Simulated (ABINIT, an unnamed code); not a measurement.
## A GW chain in ABINIT: HgO (P3_121)

Wanted: ground state, empty states, screening and self-energy for HgO (P3_121).

Main program and level: ABINIT 10.8.3; PBEsol and many-body steps on it, plane waves.

## Step 1: The starting structure

The structure is trigonal, space group P3_121 (No. 152). Conventional cell: a = 3.615 Å, b = 3.615 Å, c = 8.835 Å, α = 90.00°, β = 90.00°, γ = 120.00°. Nearest to Hg lie 2 O at 2.06 Å. O has 2 Hg at 2.06 Å nearest. Farther neighbours and most contacts between anions are not listed.

The cell and positions are those that the Materials Project relaxed with its own functionals (PBE, PBE+U or r2SCAN), kept fixed. Spin-orbit coupling is left out unless a step names it.

## Step 2: Ground state

This step: ABINIT 10.8.3; DFT, PBEsol, plane waves, norm-conserving pseudopotentials.

The ground-state density comes first.

run.abi reads:

```
acell 3*1.0 Angstrom
rprim 
  3.614986260917 0.000000000021 0.000000000000
  -1.807493130477 3.130669936275 0.000000000000
  0.000000000000 0.000000000000 8.835367634000
ntypat 2
znucl 80 8
natom 6
typat 1 1 1 2 2 2
xred 
  0.240272300000 0.240272300000 0.500000000000
  0.000000000000 0.759727700000 0.166666666667
  0.759727700000 -0.000000000000 0.833333333333
  0.540606440000 0.540606440000 0.000000000000
  0.000000000000 0.459393560000 0.666666666667
  0.459393560000 -0.000000000000 0.333333333333
pp_dirpath "pseudos"
pseudos "Hg.upf, O.upf"
ecut 36
ngkpt 6 6 4
nshiftk 1
shiftk 0 0 0
kptopt 1
chksymbreak 0
nband 46
occopt 1
tolvrs 1e-10
nstep 60
prtwf 0
optforces 0
optstress 0
indata_prefix "in"
outdata_prefix "out"
tmpdata_prefix "tmp"
```

Started as:

```console
$ OMP_NUM_THREADS=1 mpirun -n 8 abinit run.abi > log
```

Numbers of over 12 decimals in the logs are rounded to 6 here.

What it wrote:

```text
.Version 10.8.3 of ABINIT. v10.8.2 released Aug 2026.

 Symmetries : space group P3_1 2 1 (#152); Bravais hP (primitive hexag.)
================================================================================
 Values of the parameters that define the memory need of the present run
     intxc =       0    ionmov =       0      iscf =       7    lmnmax =       7
     lnmax =       7     mgfft =      96  mpssoang =       4    mqgrid =    4510
     natom =       6  nloc_mem =       1    nspden =       1   nspinor =       1
    nsppol =       1      nsym =       6    n1xccc =    2501    ntypat =       2
    occopt =       1   xclevel =       2
-    mband =          46        mffmem =           1         mkmem =           3
       mpw =        6981          nfft =      153600          nkpt =          24
================================================================================
  Rough estimation (10% accuracy) of disk space for files :
================================================================================

--------------------------------------------------------------------------------
------------- Echo of variables that govern the present computation ------------
--------------------------------------------------------------------------------
 -outvars: echo values of preprocessed input variables --------
            acell      1.8897261259E+00  1.8897261259E+00  1.8897261259E+00 Bohr

      chksymbreak           0
             ecut      3.60000000E+01 Hartree
-          fftalg         312

              ixc     -116133
              kpt      0.00000000E+00  0.00000000E+00  0.00000000E+00
                       1.66666667E-01  0.00000000E+00  0.00000000E+00
                       3.33333333E-01  0.00000000E+00  0.00000000E+00
                       5.00000000E-01  0.00000000E+00  0.00000000E+00
                       1.66666667E-01  1.66666667E-01  0.00000000E+00
                       3.33333333E-01  1.66666667E-01  0.00000000E+00
                       3.33333333E-01  3.33333333E-01  0.00000000E+00
                       0.00000000E+00  0.00000000E+00  2.50000000E-01
                       1.66666667E-01  0.00000000E+00  2.50000000E-01
   [... 13 further rows ...]
                       3.33333333E-01  1.66666667E-01  5.00000000E-01
                       3.33333333E-01  3.33333333E-01  5.00000000E-01
         kptrlatt        6    0    0      0    6    0      0    0    4
          kptrlen      4.09880039E+01
P           mkmem           3
            natom           6
            nband          46
            ngfft          40      40      96
             nkpt          24
            nstep          60
             nsym           6
           ntypat           2
              occ      2.000000  2.000000  2.000000  2.000000  2.000000  2.000000
                       2.000000  2.000000  2.000000  2.000000  2.000000  2.000000
                       2.000000  2.000000  2.000000  2.000000  2.000000  2.000000
                       2.000000  2.000000  2.000000  2.000000  2.000000  2.000000
                       2.000000  2.000000  2.000000  2.000000  2.000000  2.000000
                       2.000000  2.000000  2.000000  2.000000  2.000000  2.000000
                       2.000000  2.000000  2.000000  0.000000  0.000000  0.000000
                       0.000000  0.000000  0.000000  0.000000
        optforces           0
        optstress           0
            prtwf           0
            rprim      3.6149862609E+00  2.1000000000E-11  0.0000000000E+00
[...]
spgroup         152

           tolvrs      1.00000000E-10

             xred      2.4027230000E-01  2.4027230000E-01  5.0000000000E-01
[...]
znucl       80.00000    8.00000

================================================================================

 chkinp: Checking input parameters for consistency.

================================================================================
== DATASET  1 ==================================================================
-   mpi_nproc: 8, omp_nthreads: 1 (-1 if OMP is not activated)

--- !DatasetInfo
iteration_state: {dtset: 1, }
dimensions: {natom: 6, nkpt: 24, mband: 46, nsppol: 1, nspinor: 1, nspden: 1, mpw: 6981, }
cutoff_energies: {ecut:  36.0, pawecutdg:  -1.0, }
electrons: {nelect:   7.80000000E+01, charge:   0.00000000E+00, occopt:   1.00000000E+00, tsmear:   1.00000000E-02, }

 Real(R)+Recip(G) space primitive vectors, cartesian coordinates (Bohr,Bohr^-1):
 R(1)=  6.8313340  0.0000000  0.0000000  G(1)=  0.1463843  0.0845150  0.0000000
 R(2)= -3.4156670  5.9161088  0.0000000  G(2)=  0.0000000  0.1690300  0.0000000
 R(3)=  0.0000000  0.0000000 16.6964251  G(3)=  0.0000000  0.0000000  0.0598931
 Unit cell volume ucvol=  6.7478460E+02 bohr^3
 Angles (23,13,12)=  9.00000000E+01  9.00000000E+01  1.20000000E+02 degrees

 getcut: wavevector=  0.0000  0.0000  0.0000  ngfft=  40  40  96
         ecut(hartree)=     36.000   => boxcut(ratio)=   2.12878

--- Pseudopotential description ------------------------------------------------
- Hg Generated using ONCVPSP code by D. R. Hamann
- 80.00000  20.00000  180301                  znucl, zion, pspdat
12 -116133 3 -1 1246                          pspcod,pspxc,lmax,lloc,mmax
     nproj     2     2     2     1
  pspatm : epsatm=   30.52476987
         --- l  ekb(1:nproj) -->
[...]
3    0.961656
 pspatm: atomic psp has been read  and splines computed

- O Generated using ONCVPSP code by D. R. Hamann
-  8.00000   6.00000  180301                  znucl, zion, pspdat
12 -116133 2 -1 936                           pspcod,pspxc,lmax,lloc,mmax
     nproj     2     2     1     0
  pspatm : epsatm=    6.22910120
         --- l  ekb(1:nproj) -->
[...]
2   -1.335834
 pspatm: atomic psp has been read  and splines computed

   8.60040583E+03                                ecore*ucvol(ha*bohr**3)
--------------------------------------------------------------------------------

_setup2: Arith. and geom. avg. npw (full set) are    6961.590    6961.584

================================================================================

--- !BeginCycle
iteration_state: {dtset: 1, }
solver: {iscf: 7, nstep: 60, nline: 4, wfoptalg: 0, }
tolerances: {tolvrs: 1.00E-10, }

     iter   Etot(hartree)      deltaE(h)  residm     vres2
 ETOT  1  -547.90658957386    -5.479E+02 2.309E-01 2.000E+03
 ETOT  2  -548.03291620627    -1.263E-01 1.689E-02 3.565E+03
 ETOT  3  -548.92438320804    -8.915E-01 1.615E-02 6.261E+01
 ETOT  4  -548.94194201399    -1.756E-02 4.913E-03 5.246E+00
 ETOT  5  -548.94275620176    -8.142E-04 9.661E-04 3.370E-01
 ETOT  6  -548.94285212883    -9.593E-05 6.712E-04 1.701E-03
 ETOT  7  -548.94285239903    -2.702E-07 1.110E-04 1.448E-04
 ETOT  8  -548.94285241679    -1.776E-08 1.045E-04 4.855E-06
 ETOT  9  -548.94285241749    -6.931E-10 1.703E-05 1.080E-07
 ETOT 10  -548.94285241751    -2.274E-11 1.635E-05 3.616E-09
 ETOT 11  -548.94285241750     5.798E-12 1.012E-05 1.173E-10
 ETOT 12  -548.94285241750     4.320E-12 4.125E-06 3.530E-12

 At SCF step   12       vres2   =  3.53E-12 < tolvrs=  1.00E-10 =>converged.

--- !ResultsGS
iteration_state: {dtset: 1, }
comment   : Summary of ground state results
lattice_vectors:
- [  6.8313340,   0.0000000,   0.0000000, ]
- [ -3.4156670,   5.9161088,   0.0000000, ]
- [  0.0000000,   0.0000000,  16.6964250, ]
lattice_lengths: [   6.83133,    6.83133,   16.69643, ]
lattice_angles: [ 90.000,  90.000, 120.000, ] # degrees, (23, 13, 12)
lattice_volume:   6.7478460E+02
convergence: {deltae:  4.320E-12, res2:  3.530E-12, residm:  4.125E-06, diffor:  0.000E+00, }
etotal    :  -5.48942852E+02
entropy   :   0.00000000E+00
fermie    :   2.05032853E-01
cartesian_stress_tensor: null
pressure_GPa: null
xred      :
- [  2.4027E-01,   2.4027E-01,   5.0000E-01, Hg]
- [  3.2251E-18,   7.5973E-01,   1.6667E-01, Hg]
- [  7.5973E-01,   3.2382E-17,   8.3333E-01, Hg]
- [  5.4061E-01,   5.4061E-01,   0.0000E+00,  O]
- [  3.2251E-18,   4.5939E-01,   6.6667E-01,  O]
- [  4.5939E-01,   3.2382E-17,   3.3333E-01,  O]
cartesian_forces: null
force_length_stats: {min: null, max: null, mean: null, }

 Integrated electronic density in atomic spheres:
 ------------------------------------------------
 Atom  Sphere_radius  Integrated_density
[...]
================================================================================

 ----iterations are completed or convergence reached----

 Mean square residual over all n,k,spin=   10.310E-09; max=  41.249E-07
 reduced coordinates (array xred) for    6 atoms
[...]
0.000000000000      0.759727700000      0.166666666667
       0.759727700000      0.000000000000      0.833333333333
       0.540606440000      0.540606440000      0.000000000000
       0.000000000000      0.459393560000      0.666666666667
       0.459393560000      0.000000000000      0.333333333333
 rms dE/dt=  0.0000E+00; max dE/dt=  0.0000E+00; dE/dt below (all hartree)
    1       0.000000000000      0.000000000000      0.000000000000
    2       0.000000000000      0.000000000000      0.000000000000
    3       0.000000000000      0.000000000000      0.000000000000
    4       0.000000000000      0.000000000000      0.000000000000
    5       0.000000000000      0.000000000000      0.000000000000
    6       0.000000000000      0.000000000000      0.000000000000

 cartesian coordinates (angstrom) at end:
    1      0.434291     0.752213     4.417684
    2     -1.373203     2.378457     1.472561
    3      2.746405     1.595e-11     7.362806
    4      0.977142     1.692460     0.000000
    5     -0.830351     1.438210     5.890245
    6      1.660701     9.65e-12     2.945123
 length scales=  1.889726125908  1.889726125908  1.889726125908 bohr
              =  1.000000000000  1.000000000000  1.000000000000 angstroms
 prteigrs : about to open file out_EIG
 Fermi (or HOMO) energy (hartree) =   0.20503   Average Vxc (hartree)=  -0.41441
 Eigenvalues (hartree) for nkpt=  24  k points:
 kpt#   1, nband= 46, wtk=  0.00694, kpt=  0.0000  0.0000  0.0000 (reduced coord)
  -3.96793   -3.96792   -3.96792   -2.07185   -2.07185   -2.07152   -2.06589   -2.06584
  -2.06584   -2.06429   -2.06429   -2.06420   -0.43880   -0.41507   -0.41507   -0.04874
  -0.04874   -0.02903   -0.02421   -0.02421   -0.00675    0.00322    0.00964    0.00964
   0.01679    0.01679    0.02256    0.02256    0.02388    0.03070    0.07763    0.07763
   0.12227    0.12787    0.14511    0.14511    0.18968    0.19982    0.19982    0.24987
   0.32701    0.32701    0.45978    0.45978    0.58814    0.62955
 prteigrs : prtvol=0 or 1, do not print more k-points.

--- !EnergyTerms
iteration_state     : {dtset: 1, }
comment             : Components of total free energy in Hartree
kinetic             :  1.75273271163583E+02
hartree             :  1.36755709953789E+02
xc                  : -9.44557577246791E+01
Ewald energy        : -3.43794631564626E+02
psp_core            :  1.27454092245432E+01
local_psp           : -4.46083302480121E+02
non_local_psp       :  1.06164490100122E+01
total_energy        : -5.48942852417500E+02
total_energy_eV     : -1.49374959841031E+04
band_energy         : -6.10136616431480E+01

== END DATASET(S) ==============================================================
================================================================================

 -outvars: echo values of variables after computation  --------
           etotal     -5.4894285242E+02
            nband          46
             nkpt          24
          spgroup         152
 [... the other variables as echoed above ...]

 Calculation completed.
```

Wall time 57 s (8 MPI ranks of Arm Neoverse V2, shared host); peak memory 0.85 GiB; 7.5 min of CPU time.

Numbers from this step:

| Property | Result |
| --- | --- |
| total energy | -14937.4960 eV |
| gap | 1.220 eV |
| k of the valence top | 0.1667, 0, 0.5 |
| k of the conduction bottom | 0, 0, 0 |
| least direct gap | 1.362 eV |

The gap is indirect, with the least direct gap 0.14 eV higher.

(Continued in part 2 of 3.)

[Paths, hosts, dates, memory and timing lines, banners, echoed tables and standing remarks are left out of the program output.]

[Logs are printed without paths, hosts, clocks, repeated set-up lines and the standing remarks that a program may print on its own settings, such as how far it seeks lower states.]

[Runs of the session that timed out or met a known fault of the program may be left out.]

[Hosts, paths, dates, database ids (printed as entryN), source tags and the programs' standing remarks are cut or masked in the printed files.]

[G0W0 gaps are taken among the corrected bands and points alone; a level outside them can change the order at an edge.]

[Where the unnamed code stands beside ABINIT at settings called matched, ABINIT's density can come from a denser mesh and the files from another edition; pairs whose starting gaps differed by over 0.03 eV were left out, so agreement reads better than it is.]
